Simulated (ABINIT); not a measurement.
## A GW chain in ABINIT: GeAs (P-1)

How does a plane-wave GW calculation on GeAs (P-1) run from the first input to the gap?

Calculated with ABINIT 10.8.3; LDA and many-body steps on it, plane waves.

### 1. The starting structure

The cell holds 12 atoms: 6 Ge and 6 As. Cell: a = 3.788 Å, b = 8.468 Å, c = 9.823 Å, α = 75.1°, β = 90.0°, γ = 77.1°.

The cell and positions are those that the Materials Project relaxed with its own functionals (PBE, PBE+U or r2SCAN), kept fixed.

### 2. Ground state

This step: ABINIT 10.8.3; DFT, LDA, plane waves, norm-conserving pseudopotentials.

The ground-state density comes first.

Contents of run.abi:

```
acell 3*1.0 Angstrom
rprim 
  3.787645495100 0.000000000000 -0.000000000000
  1.887995809900 8.255330225300 -0.000000000000
  0.004395107100 2.585359064700 9.476720367000
ntypat 2
znucl 32 33
natom 12
typat 1 1 1 1 1 1 2 2 2 2 2 2
xred 
  0.260120580000 0.479682530000 0.209101050000
  0.739879420000 0.520317470000 0.790898950000
  0.368224670000 0.261565110000 0.080830180000
  0.631775330000 0.738434890000 0.919169820000
  0.931813580000 0.135015620000 0.409409910000
  0.068186420000 0.864984380000 0.590590090000
  0.662321930000 0.675741020000 0.177518430000
  0.337678070000 0.324258980000 0.822481570000
  0.960767890000 0.074929880000 0.174375210000
  0.039232110000 0.925070120000 0.825624790000
  0.346341840000 0.306570800000 0.453004340000
  0.653658160000 0.693429200000 0.546995660000
pp_dirpath "pseudos"
pseudos "Ge.upf, As.upf"
ecut 56
ngkpt 4 2 2
nshiftk 1
shiftk 0 0 0
kptopt 1
chksymbreak 0
nband 145
occopt 1
tolvrs 1e-08
nstep 60
prtwf 0
optforces 0
optstress 0
indata_prefix "in"
outdata_prefix "out"
tmpdata_prefix "tmp"
```

Started as:

```bash
> OMP_NUM_THREADS=1 mpirun -n 4 abinit run.abi > log
```

Numbers of over 12 decimals in the logs are rounded to 6 here.

The log of the run:

```text
.Version 10.8.3 of ABINIT. v10.8.2 released Aug 2026.

 Symmetries : space group P-1 (#  2); Bravais aP (primitive triclinic)
================================================================================
 Values of the parameters that define the memory need of the present run
     intxc =       0    ionmov =       0      iscf =       7    lmnmax =       6
     lnmax =       6     mgfft =     128  mpssoang =       3    mqgrid =    6033
     natom =      12  nloc_mem =       1    nspden =       1   nspinor =       1
    nsppol =       1      nsym =       2    n1xccc =    2501    ntypat =       2
    occopt =       1   xclevel =       1
-    mband =         145        mffmem =           1         mkmem =           3
       mpw =       40035          nfft =      691200          nkpt =          12
================================================================================
  Rough estimation (10% accuracy) of disk space for files :
================================================================================

--------------------------------------------------------------------------------
------------- Echo of variables that govern the present computation ------------
--------------------------------------------------------------------------------
 -outvars: echo values of preprocessed input variables --------
            acell      1.8897261259E+00  1.8897261259E+00  1.8897261259E+00 Bohr

      chksymbreak           0
             ecut      5.60000000E+01 Hartree
-          fftalg         312

              ixc       -1012
              kpt      0.00000000E+00  0.00000000E+00  0.00000000E+00
                       2.50000000E-01  0.00000000E+00  0.00000000E+00
                       5.00000000E-01  0.00000000E+00  0.00000000E+00
                       0.00000000E+00  5.00000000E-01  0.00000000E+00
                       2.50000000E-01  5.00000000E-01  0.00000000E+00
                       5.00000000E-01  5.00000000E-01  0.00000000E+00
                       0.00000000E+00  0.00000000E+00  5.00000000E-01
                       2.50000000E-01  0.00000000E+00  5.00000000E-01
                       5.00000000E-01  0.00000000E+00  5.00000000E-01
                       0.00000000E+00  5.00000000E-01  5.00000000E-01
                       2.50000000E-01  5.00000000E-01  5.00000000E-01
[...]
kptrlatt        4    0    0      0    2    0      0    0    2
          kptrlen      2.86304506E+01
P           mkmem           3
            natom          12
            nband         145
            ngfft          50     108     128
             nkpt          12
            nstep          60
             nsym           2
           ntypat           2
              occ      2.000000  2.000000  2.000000  2.000000  2.000000  2.000000
                       2.000000  2.000000  2.000000  2.000000  2.000000  2.000000
                       2.000000  2.000000  2.000000  2.000000  2.000000  2.000000
                       2.000000  2.000000  2.000000  2.000000  2.000000  2.000000
                       2.000000  2.000000  2.000000  2.000000  2.000000  2.000000
                       2.000000  2.000000  2.000000  2.000000  2.000000  2.000000
                       2.000000  2.000000  2.000000  2.000000  2.000000  2.000000
                       2.000000  2.000000  2.000000  2.000000  2.000000  2.000000
                       2.000000  2.000000  2.000000  2.000000  2.000000  2.000000
   [... 14 further rows ...]
                       0.000000  0.000000  0.000000  0.000000  0.000000  0.000000
                       0.000000
        optforces           0
        optstress           0
            prtwf           0
            rprim      3.7876454951E+00  0.0000000000E+00 -0.0000000000E+00
[...]
spgroup           2

           tolvrs      1.00000000E-08

             xred      2.6012058000E-01  4.7968253000E-01  2.0910105000E-01
[...]
znucl       32.00000   33.00000

================================================================================

 chkinp: Checking input parameters for consistency.

================================================================================
== DATASET  1 ==================================================================
-   mpi_nproc: 4, omp_nthreads: 1 (-1 if OMP is not activated)

--- !DatasetInfo
iteration_state: {dtset: 1, }
dimensions: {natom: 12, nkpt: 12, mband: 145, nsppol: 1, nspinor: 1, nspden: 1, mpw: 40035, }
cutoff_energies: {ecut:  56.0, pawecutdg:  -1.0, }
electrons: {nelect:   2.70000000E+02, charge:   0.00000000E+00, occopt:   1.00000000E+00, tsmear:   1.00000000E-02, }

 Real(R)+Recip(G) space primitive vectors, cartesian coordinates (Bohr,Bohr^-1):
 R(1)=  7.1576126  0.0000000  0.0000000  G(1)=  0.1397114 -0.0319520  0.0086521
 R(2)=  3.5677950 15.6003132  0.0000000  G(2)=  0.0000000  0.0641013 -0.0174876
 R(3)=  0.0083055  4.8856206 17.9084061  G(3)=  0.0000000  0.0000000  0.0558397
 Unit cell volume ucvol=  1.9996705E+03 bohr^3
 Angles (23,13,12)=  7.51275206E+01  8.99743643E+01  7.71179860E+01 degrees

 getcut: wavevector=  0.0000  0.0000  0.0000  ngfft=  50 108 128
         ecut(hartree)=     56.000   => boxcut(ratio)=   2.00364

--- Pseudopotential description ------------------------------------------------
- Ge Generated using ONCVPSP code by D. R. Hamann
[...]
ETOT  8  -3526.6372337199    -2.552E-02 1.411E-03 8.959E+00
 ETOT  9  -3526.6378046704    -5.710E-04 4.700E-04 3.437E-01
 ETOT 10  -3526.6378296591    -2.499E-05 3.563E-04 6.543E-03
 ETOT 11  -3526.6378298714    -2.123E-07 2.055E-04 1.977E-04
 ETOT 12  -3526.6378298996    -2.816E-08 2.767E-04 1.382E-05
 ETOT 13  -3526.6378299002    -6.298E-10 1.250E-04 1.685E-06
 ETOT 14  -3526.6378299002     1.455E-11 1.656E-04 2.993E-07
 ETOT 15  -3526.6378299001     1.510E-10 6.435E-05 1.406E-08
 ETOT 16  -3526.6378299001    -7.185E-11 8.287E-05 4.615E-09

 At SCF step   16       vres2   =  4.61E-09 < tolvrs=  1.00E-08 =>converged.

--- !ResultsGS
iteration_state: {dtset: 1, }
comment   : Summary of ground state results
lattice_vectors:
- [  7.1576126,   0.0000000,  -0.0000000, ]
- [  3.5677950,  15.6003132,  -0.0000000, ]
- [  0.0083055,   4.8856206,  17.9084061, ]
lattice_lengths: [   7.15761,   16.00309,   18.56288, ]
lattice_angles: [ 75.128,  89.974,  77.118, ] # degrees, (23, 13, 12)
lattice_volume:   1.9996705E+03
convergence: {deltae: -7.185E-11, res2:  4.615E-09, residm:  8.287E-05, diffor:  0.000E+00, }
etotal    :  -3.52663783E+03
entropy   :   0.00000000E+00
fermie    :   1.84898850E-01
cartesian_stress_tensor: null
pressure_GPa: null
xred      :
- [  2.6012E-01,   4.7968E-01,   2.0910E-01, Ge]
- [  7.3988E-01,   5.2032E-01,   7.9090E-01, Ge]
- [  3.6822E-01,   2.6157E-01,   8.0830E-02, Ge]
- [  6.3178E-01,   7.3843E-01,   9.1917E-01, Ge]
- [  9.3181E-01,   1.3502E-01,   4.0941E-01, Ge]
- [  6.8186E-02,   8.6498E-01,   5.9059E-01, Ge]
- [  6.6232E-01,   6.7574E-01,   1.7752E-01, As]
- [  3.3768E-01,   3.2426E-01,   8.2248E-01, As]
- [  9.6077E-01,   7.4930E-02,   1.7438E-01, As]
- [  3.9232E-02,   9.2507E-01,   8.2562E-01, As]
- [  3.4634E-01,   3.0657E-01,   4.5300E-01, As]
- [  6.5366E-01,   6.9343E-01,   5.4700E-01, As]
cartesian_forces: null
force_length_stats: {min: null, max: null, mean: null, }

 Integrated electronic density in atomic spheres:
 ------------------------------------------------
 Atom  Sphere_radius  Integrated_density
[...]
================================================================================

 ----iterations are completed or convergence reached----

 Mean square residual over all n,k,spin=   80.365E-09; max=  82.873E-06
 reduced coordinates (array xred) for   12 atoms
[...]
0.337678070000      0.324258980000      0.822481570000
       0.960767890000      0.074929880000      0.174375210000
       0.039232110000      0.925070120000      0.825624790000
       0.346341840000      0.306570800000      0.453004340000
       0.653658160000      0.693429200000      0.546995660000
 rms dE/dt=  0.0000E+00; max dE/dt=  0.0000E+00; dE/dt below (all hartree)
    1       0.000000000000      0.000000000000      0.000000000000
    2       0.000000000000      0.000000000000      0.000000000000
    3       0.000000000000      0.000000000000      0.000000000000
    4       0.000000000000      0.000000000000      0.000000000000
    5       0.000000000000      0.000000000000      0.000000000000
    6       0.000000000000      0.000000000000      0.000000000000
    7       0.000000000000      0.000000000000      0.000000000000
    8       0.000000000000      0.000000000000      0.000000000000
    9       0.000000000000      0.000000000000      0.000000000000
   10       0.000000000000      0.000000000000      0.000000000000
[...]
cartesian coordinates (angstrom) at end:
[...]
8      1.894819     4.803275     7.794428
    9      3.781282     1.069393     1.652505
   10      1.898755     9.771296     7.824215
   11      1.892615     3.702022     4.292995
   12      3.787421     7.138667     5.183725
 length scales=  1.889726125908  1.889726125908  1.889726125908 bohr
              =  1.000000000000  1.000000000000  1.000000000000 angstroms
 prteigrs : about to open file out_EIG
 Fermi (or HOMO) energy (hartree) =   0.18490   Average Vxc (hartree)=  -0.36976
 Eigenvalues (hartree) for nkpt=  12  k points:
 kpt#   1, nband=145, wtk=  0.06250, kpt=  0.0000  0.0000  0.0000 (reduced coord)
  -6.58457   -6.58457   -6.58089   -6.58089   -6.58087   -6.58087   -5.80212   -5.80212
  -5.80210   -5.80210   -5.80075   -5.80073   -4.52462   -4.52462   -4.52417   -4.52417
  -4.52275   -4.52275   -4.52071   -4.52071   -4.52055   -4.52055   -4.52051   -4.52051
  -4.52042   -4.52042   -4.51938   -4.51938   -4.51918   -4.51918   -3.87846   -3.87846
  -3.87829   -3.87829   -3.87808   -3.87808   -3.87797   -3.87797   -3.87794   -3.87794
  -3.87769   -3.87769   -3.87699   -3.87697   -3.87671   -3.87669   -3.87651   -3.87624
  -1.12636   -1.12636   -1.12620   -1.12620   -1.12477   -1.12477   -1.12446   -1.12446
  -1.12395   -1.12395   -1.12240   -1.12238   -1.12228   -1.12227   -1.12217   -1.12217
  -1.12216   -1.12216   -1.12109   -1.12108   -1.12106   -1.12106   -1.12089   -1.12088
  -1.12087   -1.12087   -1.12056   -1.12056   -1.12032   -1.12031   -0.72997   -0.72981
[...]
-0.72186   -0.72172   -0.72150   -0.72012   -0.31143   -0.28252   -0.27057   -0.26060
  -0.24320   -0.23044   -0.13044   -0.12922   -0.09452   -0.06318   -0.03107    0.00234
   0.04649    0.06508    0.08170    0.08669    0.09040    0.09934    0.10504    0.11410
   0.12842    0.12875    0.13603    0.13882    0.14158    0.14303    0.14842    0.21507
   0.23005    0.25050    0.25325    0.26074    0.26564    0.28600    0.28719    0.29298
   0.31583
 prteigrs : prtvol=0 or 1, do not print more k-points.

--- !EnergyTerms
iteration_state     : {dtset: 1, }
comment             : Components of total free energy in Hartree
kinetic             :  1.61741036363584E+03
hartree             :  1.59669781397145E+03
xc                  : -3.48438351390120E+02
Ewald energy        : -1.43484316052240E+03
psp_core            :  3.83541295193981E+01
local_psp           : -4.10852806401136E+03
non_local_psp       : -8.87290561102944E+02
total_energy        : -3.52663782990014E+03
total_energy_eV     : -9.59647041391010E+04
band_energy         : -5.63180756427605E+02

== END DATASET(S) ==============================================================
================================================================================

 -outvars: echo values of variables after computation  --------
           etotal     -3.5266378299E+03
            nband         145
             nkpt          12
          spgroup           2
 [... the other variables as echoed above ...]

 Calculation completed.
```

Run time: 23 min. Hardware: 4 MPI ranks of AMD EPYC 7R43, shared host; peak memory 1.8 GiB; 1.5 h of CPU time.

Numbers from this step:

- total energy: -95964.7041 eV
- gap: 0.4536 eV
- k of the valence top: 0, 0.5, 0.5
- k of the conduction bottom: 0, 0.5, 0.5
- least direct gap: 0.4536 eV

The gap is direct, at (0.000, 0.500, 0.500).

### 3. Empty states on the mesh, 4×1×1 mesh, 323 bands

The sums over transitions need many empty states on a uniform mesh; this step solves for them.

Edit run.abi of step 2 so:

```diff
@@ -25,3 +25,3 @@
 ecut 56
-ngkpt 4 2 2
+ngkpt 4 1 1
 nshiftk 1
@@ -30,9 +30,10 @@
 chksymbreak 0
-nband 145
-occopt 1
-tolvrs 1e-08
+iscf -2
+irdden 1
+istwfk *1
+nband 323
+nbdbuf 28
+tolwfr 1e-09
 nstep 60
-prtwf 0
-optforces 0
-optstress 0
+prtvol 0
 indata_prefix "in"
```

Started as:

```bash
> OMP_NUM_THREADS=1 mpirun -n 3 abinit run.abi > log
```

The log of the run:

```text
.Version 10.8.3 of ABINIT. v10.8.2 released Aug 2026.

 Symmetries : space group P-1 (#  2); Bravais aP (primitive triclinic)
[... echo of the input left out ...]
== DATASET  1 ==================================================================
-   mpi_nproc: 3, omp_nthreads: 1 (-1 if OMP is not activated)

--- !DatasetInfo
iteration_state: {dtset: 1, }
dimensions: {natom: 12, nkpt: 3, mband: 323, nsppol: 1, nspinor: 1, nspden: 1, mpw: 40054, }
cutoff_energies: {ecut:  56.0, pawecutdg:  -1.0, }
electrons: {nelect:   2.70000000E+02, charge:   0.00000000E+00, occopt:   1.00000000E+00, tsmear:   1.00000000E-02, }

 Real(R)+Recip(G) space primitive vectors, cartesian coordinates (Bohr,Bohr^-1):
 R(1)=  7.1576126  0.0000000  0.0000000  G(1)=  0.1397114 -0.0319520  0.0086521
 R(2)=  3.5677950 15.6003132  0.0000000  G(2)=  0.0000000  0.0641013 -0.0174876
 R(3)=  0.0083055  4.8856206 17.9084061  G(3)=  0.0000000  0.0000000  0.0558397
 Unit cell volume ucvol=  1.9996705E+03 bohr^3
 Angles (23,13,12)=  7.51275206E+01  8.99743643E+01  7.71179860E+01 degrees

 getcut: wavevector=  0.0000  0.0000  0.0000  ngfft=  50 108 128
         ecut(hartree)=     56.000   => boxcut(ratio)=   2.00364

--- Pseudopotential description ------------------------------------------------
- Ge Generated using ONCVPSP code by D. R. Hamann
- 32.00000  22.00000  201201                  znucl, zion, pspdat
12 -1012 2 -1 1524                            pspcod,pspxc,lmax,lloc,mmax
     nproj     2     2     2
  pspatm : epsatm=   22.63792625
         --- l  ekb(1:nproj) -->
             0    4.429320   -1.757666
             1   -6.573850   -1.733216
             2  -11.359188   -4.036445
 pspatm: atomic psp has been read  and splines computed

- As Generated using ONCVPSP code by D. R. Hamann
- 33.00000  23.00000  180309                  znucl, zion, pspdat
12 -1012 2 -1 1326                            pspcod,pspxc,lmax,lloc,mmax
     nproj     2     2     2
  pspatm : epsatm=   24.70505022
         --- l  ekb(1:nproj) -->
[...]
pspatm: atomic psp has been read  and splines computed

--------------------------------------------------------------------------------

================================================================================
 prteigrs : about to open file out_EIG
 Non-SCF case, kpt    1 (  0.00000  0.00000  0.00000), residuals and eigenvalues=
  4.46E-10  5.80E-10  3.92E-10  5.02E-10  5.33E-10  4.95E-10  6.57E-10  7.25E-10
  6.25E-10  5.74E-10  4.90E-10  6.14E-10  1.49E-10  1.76E-10  1.74E-10  1.66E-10
  1.74E-10  2.21E-10  1.77E-10  1.93E-10  2.01E-10  1.72E-10  1.73E-10  1.61E-10
[...]
-6.5846E+00 -6.5846E+00 -6.5809E+00 -6.5809E+00 -6.5809E+00 -6.5809E+00
 -5.8021E+00 -5.8021E+00 -5.8021E+00 -5.8021E+00 -5.8008E+00 -5.8007E+00
 -4.5246E+00 -4.5246E+00 -4.5242E+00 -4.5242E+00 -4.5227E+00 -4.5227E+00
[...]
1.4651E+00  1.4732E+00  1.4843E+00  1.4984E+00  1.5017E+00  1.5050E+00
  1.5065E+00  1.5113E+00  1.5178E+00  1.5207E+00  1.5209E+00  1.5343E+00
  1.5380E+00  1.5427E+00  1.5461E+00  1.5501E+00  1.5688E+00
 prteigrs : prtvol=0 or 1, do not print more k-points.

--- !ResultsGS
iteration_state: {dtset: 1, }
comment   : Summary of ground state results
lattice_vectors:
- [  7.1576126,   0.0000000,  -0.0000000, ]
- [  3.5677950,  15.6003132,  -0.0000000, ]
- [  0.0083055,   4.8856206,  17.9084061, ]
lattice_lengths: [   7.15761,   16.00309,   18.56288, ]
lattice_angles: [ 75.128,  89.974,  77.118, ] # degrees, (23, 13, 12)
lattice_volume:   1.9996705E+03
convergence: {deltae:  0.000E+00, res2:  0.000E+00, residm:  9.989E-10, diffor:  0.000E+00, }
etotal    :  -3.52663783E+03
entropy   :   0.00000000E+00
fermie    :   1.84898850E-01
cartesian_stress_tensor: null
pressure_GPa: null
xred      :
- [  2.6012E-01,   4.7968E-01,   2.0910E-01, Ge]
- [  7.3988E-01,   5.2032E-01,   7.9090E-01, Ge]
- [  3.6822E-01,   2.6157E-01,   8.0830E-02, Ge]
- [  6.3178E-01,   7.3843E-01,   9.1917E-01, Ge]
- [  9.3181E-01,   1.3502E-01,   4.0941E-01, Ge]
- [  6.8186E-02,   8.6498E-01,   5.9059E-01, Ge]
- [  6.6232E-01,   6.7574E-01,   1.7752E-01, As]
- [  3.3768E-01,   3.2426E-01,   8.2248E-01, As]
- [  9.6077E-01,   7.4930E-02,   1.7438E-01, As]
- [  3.9232E-02,   9.2507E-01,   8.2562E-01, As]
- [  3.4634E-01,   3.0657E-01,   4.5300E-01, As]
- [  6.5366E-01,   6.9343E-01,   5.4700E-01, As]
cartesian_forces: null
force_length_stats: {min: null, max: null, mean: null, }

 Integrated electronic density in atomic spheres:
 ------------------------------------------------
 Atom  Sphere_radius  Integrated_density
[...]
================================================================================

 ----iterations are completed or convergence reached----

 Mean square residual over all n,k,spin=   45.467E-11; max=  99.890E-11
 reduced coordinates (array xred) for   12 atoms
[...]
0.653658160000      0.693429200000      0.546995660000

 cartesian coordinates (angstrom) at end:
    1      1.891802     4.500539     1.981592
    2      3.788234     6.340150     7.495128
    3      1.888894     2.368281     0.766005
[...]
11      1.892615     3.702022     4.292995
   12      3.787421     7.138667     5.183725
 length scales=  1.889726125908  1.889726125908  1.889726125908 bohr
              =  1.000000000000  1.000000000000  1.000000000000 angstroms
 prteigrs : about to open file out_EIG
 Eigenvalues (hartree) for nkpt=   3  k points:
 kpt#   1, nband=323, wtk=  0.25000, kpt=  0.0000  0.0000  0.0000 (reduced coord)
[...]
1.46195    1.46383    1.46515    1.47317    1.48429    1.49842    1.50173    1.50498
   1.50649    1.51134    1.51783    1.52071    1.52090    1.53425    1.53799    1.54274
   1.54614    1.55007    1.56878
 prteigrs : prtvol=0 or 1, do not print more k-points.

== END DATASET(S) ==============================================================
================================================================================

 -outvars: echo values of variables after computation  --------
            nband         323
             nkpt           3
          spgroup           2
 [... the other variables as echoed above ...]

 Calculation completed.
```

The job ended after 13 min (3 MPI ranks; peak memory 1.2 GiB).

Numbers from this step:

```
gap                                                           : 1.795 eV
k of the valence top                                          : 0.25, 0, 0
k of the conduction bottom                                    : 0, 0, 0
least direct gap                                              : 1.814 eV
k points computed                                             : 3
lowest point of the top converged band, above the valence top : 32.92 eV
```

On this mesh the gap is 1.795 eV. The earlier step found 0.454 eV, so this mesh misses an edge.

(Part 1 of 2 ends here.)

[Paths, hosts, dates, memory and timing lines, banners, echoed tables and standing remarks are left out of the program output.]

[Logs are printed without paths, hosts, clocks, repeated set-up lines and the standing remarks that a program may print on its own settings, such as how far it seeks lower states.]

[Runs of the session that timed out or met a known fault of the program may be left out.]

[Hosts, paths, dates, database ids (printed as entryN), source tags and the programs' standing remarks are cut or masked in the printed files.]

[G0W0 gaps are taken among the corrected bands and points alone; a level outside them can change the order at an edge.]

[Where the unnamed code stands beside ABINIT at settings called matched, ABINIT's density can come from a denser mesh and the files from another edition; pairs whose starting gaps differed by over 0.03 eV were left out, so agreement reads better than it is.]
